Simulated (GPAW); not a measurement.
# Optical response of InP

Aim: the dielectric function of InP, and the optical constants that follow from it. The cell comes from an older database entry, whose edges can differ from later determinations, mostly by under a per cent.

Main program and level: GPAW 26.7.0; DFT, PBE, plane-wave PAW (GPAW data sets), scalar-relativistic, RPA, optical limit.

The database entry behind the starting cell differs from later determinations by our own check (0.1 to 0.3 % short, probably kX units), so it need not match the best structure at ambient conditions.

### Step 1. Starting point

The structure is cubic, space group F-43m (No. 216). Conventional cell: a = 5.861 Å, b = 5.861 Å, c = 5.861 Å, α = 90.00°, β = 90.00°, γ = 90.00°. In has 4 P at 2.54 Å nearest. P has 4 In at 2.54 Å nearest. Farther neighbours are not listed.

As a file:

```xyz
2
Lattice="0.0000 2.9305 2.9305 2.9305 0.0000 2.9305 2.9305 2.9305 0.0000" Properties=species:S:1:pos:R:3 pbc="T T T"
In    0.0000    0.0000    0.0000
P     4.3957    4.3957    4.3957
```

### Step 2. Dielectric function, RPA

Local fields let the induced charge screen the field inside the cell, which as a rule lowers ε, most along directions where the density is uneven.

File df.py:

```python
from gpaw.response.df import DielectricFunction

df = DielectricFunction('full.gpw', frequencies={'type': 'nonlinear', 'domega0': 0.03, 'omega2': 8},
                        ecut=50,
                        eta=0.15,
                        nbands=34,
                        txt='df.txt')
for direction in ['x']:
    df.get_dielectric_function(xc='RPA', direction=direction, filename=f'df_{direction}.csv')
```

Command:

```
OMP_NUM_THREADS=1 python df.py
```

Output:

```text
Using integrator: PointIntegrator
NonLinearFrequencyDescriptor(from 0.000 to 48.709 eV, 462 points)
Nonperiodic BCs:  [False False False]
Using integrator: PointIntegrator
NonLinearFrequencyDescriptor(from 0.000 to 48.709 eV, 462 points)
Nonperiodic BCs:  [False False False]

Calculating chi0 body with:
    Ground state adapter containing:
    Number of spins: 1
    Number of kpoints: 1000
    Number of irreducible kpoints: 47
    Number of completely occupied states: 9
    Number of partially occupied states: 9

    Linear response parametrization:
    q_c: [0.0, 0.0, 0.0]
    Number of frequency points: 462
    Planewave cutoff: 50.0
    Number of bands: 34
    Number of planewaves: 51
    Broadening (eta): 0.15

Integrating chi0 body.

Symmetries of q_c:
    Direct symmetries (Uq -> q): 24
    Indirect symmetries (TUq -> q): 24
In total 48 allowed symmetries.

47 groups of equivalent kpoints. 95.3% reduction.

Integral kind: spectral function

Calculating chi0 optical extensions with:
    Ground state adapter containing:
    Number of spins: 1
    Number of kpoints: 1000
    Number of irreducible kpoints: 47
    Number of completely occupied states: 9
    Number of partially occupied states: 9

    Linear response parametrization:
    Number of frequency points: 462
    Planewave cutoff: 50.0
    Number of bands: 34
    Number of planewaves: 51
    Broadening (eta): 0.15
Integrating chi0 head and wings.

Symmetries of q_c:
    Direct symmetries (Uq -> q): 24
    Indirect symmetries (TUq -> q): 24
In total 48 allowed symmetries.

47 groups of equivalent kpoints. 95.3% reduction.

Integral kind: spectral function wings
```

Elapsed: 7.3 s, on 1 thread of Arm Neoverse V2, shared host; peak memory 0.3 GiB.

This step gave:

- electronic dielectric constant ε∞, mean over x, y and z (by symmetry where fewer were run): 11.86
- main peak of Im epsilon, first axis: 4.244 eV

Values under the direct gap are tails of Lorentzian lines. Table of Im ε, E ∥ x by photon energy; read off at these points:

photon energy (eV), Im ε, E ∥ x and a bar:
```
    0.000        0.0 
    0.250        0.4 #
    0.500        1.6 ##
    0.750        4.4 #######
    1.000        1.4 ##
    1.250        1.2 ##
    1.500        3.1 #####
    1.626        4.7 #######
    1.750        3.4 #####
    2.000        3.4 #####
    2.250        8.3 ############
    2.432        9.1 ##############
    2.500        8.6 #############
    2.750        7.3 ###########
    3.000        8.8 #############
    3.250        9.6 ##############
    3.302        9.8 ###############
    3.500        7.9 ############
    3.750        8.0 ############
    4.000       13.4 ####################
    4.250       20.2 ##############################
    4.500       10.6 ################
    4.750        9.3 ##############
    5.000       13.6 ####################
    5.077       14.1 #####################
    5.250       10.4 ################
    5.500        7.4 ###########
    5.750        8.1 ############
    6.000        5.9 #########
    6.250        5.5 ########
    6.500        5.4 ########
    6.750        4.7 #######
    7.000        4.1 ######
    7.250        3.5 #####
    7.500        3.1 #####
    7.750        3.1 #####
    8.000        2.4 ####
    8.250        2.4 ####
    8.500        2.0 ###
    8.750        1.9 ###
    9.000        1.8 ###
    9.250        1.8 ###
    9.500        1.7 ##
    9.750        1.2 ##
   10.000        1.3 ##
   10.250        1.3 ##
   10.500        1.1 ##
   10.750        1.0 #
   11.000        0.9 #
   11.250        0.8 #
   11.500        0.7 #
   11.750        0.7 #
   12.000        0.6 #
   12.250        0.6 #
   12.500        0.6 #
   12.750        0.6 #
   13.000        0.5 #
   13.250        0.5 #
   13.500        0.5 #
   13.750        0.4 #
```

The Re ε, E ∥ x by photon energy:

```csv
photon energy (eV),"Re ε, E ∥ x"
0.0,11.9
0.5,13.0
1.0,9.67
1.5,12.8
2.0,13.3
2.5,8.98
3.0,9.88
3.5,7.36
4.0,11.1
4.5,-2.71
5.0,1.19
5.5,-2.42
6.0,-3.16
6.5,-2.71
7.0,-3.14
7.5,-2.44
8.0,-2.22
8.5,-1.91
9.0,-1.37
9.5,-1.41
10.0,-1.02
10.5,-1.16
11.0,-0.896
11.5,-0.712
12.0,-0.504
12.5,-0.322
13.0,-0.265
13.5,-0.135
```

Table of refractive index n and extinction k by photon energy:

```
photon energy (eV)      n      k
               0.0   3.44      0
               0.5   3.61  0.228
               1.0   3.12  0.224
               1.5   3.61  0.428
               2.0   3.68  0.456
               2.5   3.27   1.31
               3.0   3.40   1.29
               3.5   3.01   1.32
               4.0   3.78   1.78
               4.5   2.03   2.61
               5.0   2.73   2.50
               5.5   1.64   2.26
               6.0   1.33   2.22
               6.5   1.29   2.09
               7.0  0.998   2.03
               7.5  0.864   1.78
               8.0  0.729   1.66
               8.5  0.660   1.53
               9.0  0.663   1.34
               9.5  0.618   1.34
              10.0  0.560   1.15
              10.5  0.463   1.17
              11.0  0.430   1.04
              11.5  0.400  0.934
              12.0  0.357  0.795
              12.5  0.405  0.697
              13.0  0.397  0.650
              13.5  0.441  0.575
```

The reflectivity at normal incidence, E ∥ x has structure finer than the step of the table below, so its rows give means over 0.25 eV, whole bins alone (the curve runs from 0 to 14.0 eV). Peaks (eV: height): 4.380: 53.9, 5.221: 54.2, 5.867: 51.1, 7.041: 51.2, 7.907: 50.1, 9.752: 49.6, 10.591: 47.9.

The reflectivity at normal incidence, E ∥ x by photon energy; means over each step:

photon energy (eV), reflectivity at normal incidence, E ∥ x (%) and a bar from the least value:
```
     0.25       30.7 ####
     0.50       32.2 ######
     0.75       29.6 ###
     1.00       26.8 
     1.25       29.5 ###
     1.50       32.3 ######
     1.75       30.2 ####
     2.00       33.4 ########
     2.25       36.7 ###########
     2.50       34.3 ########
     2.75       32.8 #######
     3.00       35.0 #########
     3.25       35.5 ##########
     3.50       33.0 #######
     3.75       34.5 #########
     4.00       42.0 #################
     4.25       50.9 ###########################
     4.50       48.1 ########################
     4.75       38.0 #############
     5.00       45.8 ######################
     5.25       53.3 ##############################
     5.50       46.7 ######################
     5.75       48.3 ########################
     6.00       48.8 #########################
     6.25       44.9 #####################
     6.50       46.4 ######################
     6.75       48.1 ########################
     7.00       50.1 ##########################
     7.25       47.7 ########################
     7.50       47.6 ########################
     7.75       47.4 #######################
     8.00       48.9 #########################
     8.25       46.0 ######################
     8.50       47.4 #######################
     8.75       45.3 #####################
     9.00       42.6 ##################
     9.25       43.4 ###################
     9.50       44.6 ####################
     9.75       48.0 ########################
    10.00       41.2 ################
    10.25       41.6 #################
    10.50       46.5 ######################
    10.75       44.0 ###################
    11.00       44.6 ####################
    11.25       42.8 ##################
    11.50       43.2 ###################
    11.75       42.8 ##################
    12.00       41.9 #################
    12.25       36.3 ###########
    12.50       33.8 ########
    12.75       31.1 #####
    13.00       32.5 ######
    13.25       29.3 ###
    13.50       27.0 
    13.75       27.6 #
```

The Im ε, E ∥ x has structure finer than the step of the table below, so its rows give means over 0.5 eV, whole bins alone (the curve runs from 0 to 14.0 eV). Peaks (eV: height): without local fields 0.72: 4.69, 4.20: 24.7, 4.98: 17.1; with local fields 0.72: 4.70, 4.24: 20.2, 5.08: 14.1.

Values under the direct gap are tails of Lorentzian lines. Im ε, E ∥ x against photon energy; means over each step:

| photon energy (eV) | without local fields | with local fields |
| --- | --- | --- |
| 0.5 | 2.16 | 2.15 |
| 1.0 | 1.92 | 1.90 |
| 1.5 | 3.10 | 2.98 |
| 2.0 | 4.71 | 4.38 |
| 2.5 | 8.60 | 8.04 |
| 3.0 | 9.34 | 8.45 |
| 3.5 | 9.57 | 8.45 |
| 4.0 | 17.8 | 13.8 |
| 4.5 | 14.5 | 12.5 |
| 5.0 | 14.7 | 12.1 |
| 5.5 | 9.60 | 8.09 |
| 6.0 | 7.06 | 6.26 |
| 6.5 | 5.79 | 5.37 |
| 7.0 | 4.05 | 4.05 |
| 7.5 | 3.30 | 3.23 |
| 8.0 | 2.48 | 2.55 |
| 8.5 | 2.02 | 2.10 |
| 9.0 | 1.79 | 1.83 |
| 9.5 | 1.39 | 1.59 |
| 10.0 | 1.19 | 1.27 |
| 10.5 | 0.900 | 1.11 |
| 11.0 | 0.749 | 0.891 |
| 11.5 | 0.632 | 0.746 |
| 12.0 | 0.533 | 0.588 |
| 12.5 | 0.525 | 0.570 |
| 13.0 | 0.415 | 0.524 |
| 13.5 | 0.328 | 0.481 |

At chosen wavelengths:

| wavelength (nm) | n | k | R (%) | 1/α |
| --- | --- | --- | --- | --- |
| 1550 | 3.09 | 0.586 | 27.6 | 211 nm |
| 633 | 3.60 | 0.415 | 32.4 | 121 nm |
| 532 | 3.61 | 1.186 | 36.3 | 36 nm |
| 450 | 3.29 | 1.104 | 32.9 | 32 nm |
| 405 | 3.35 | 1.360 | 35.5 | 24 nm |
| 308 | 3.80 | 1.859 | 42.6 | 13 nm |
| 193 | 1.33 | 2.099 | 45.9 | 7.3 nm |

Below the direct gap, k and the depth come from the tails of the Lorentzian lines, not from transitions.

Rows near the edge hang on the gap, which this functional as a rule makes too small, and phonon-assisted absorption is left out.

### Step 3. Outcome

| Property | Result |
| --- | --- |
| electronic dielectric constant ε∞, mean over x, y and z (by symmetry where fewer were run) (RPA) | 11.9 |
| main peak of Im epsilon, first axis | 4.24 eV |

In words: At this level (PBE, RPA) InP has ε∞ = 11.9 and n = 3.09 at 1550 nm, and Im ε peaks at 4.2 eV. Local fields change the static value along x from 12.93 to 11.86 (-8 %). Distinct maxima of Im ε, read by a parabola through the highest points, lie at 2.43 eV (9.1), 3.30 eV (9.8), 4.24 eV (20) and 5.06 eV (14). Excitons and phonon-assisted transitions are missing; PBE gaps are as a rule too small, which pulls the onset down and ε∞ up. Spin-orbit coupling is left out although heavy atoms are present. The sum runs over mesh points, so small or evenly spaced maxima can still be ripples of the mesh.

[Machine, clock and banner lines and Python warnings are left out of the logs.]

[Logs are printed without paths, hosts, clocks, repeated set-up lines and the standing remarks that a program may print on its own settings, such as how far it seeks lower states.]

[Hosts, paths, dates, database ids (printed as entryN), source tags and the programs' standing remarks are cut or masked in the printed files.]
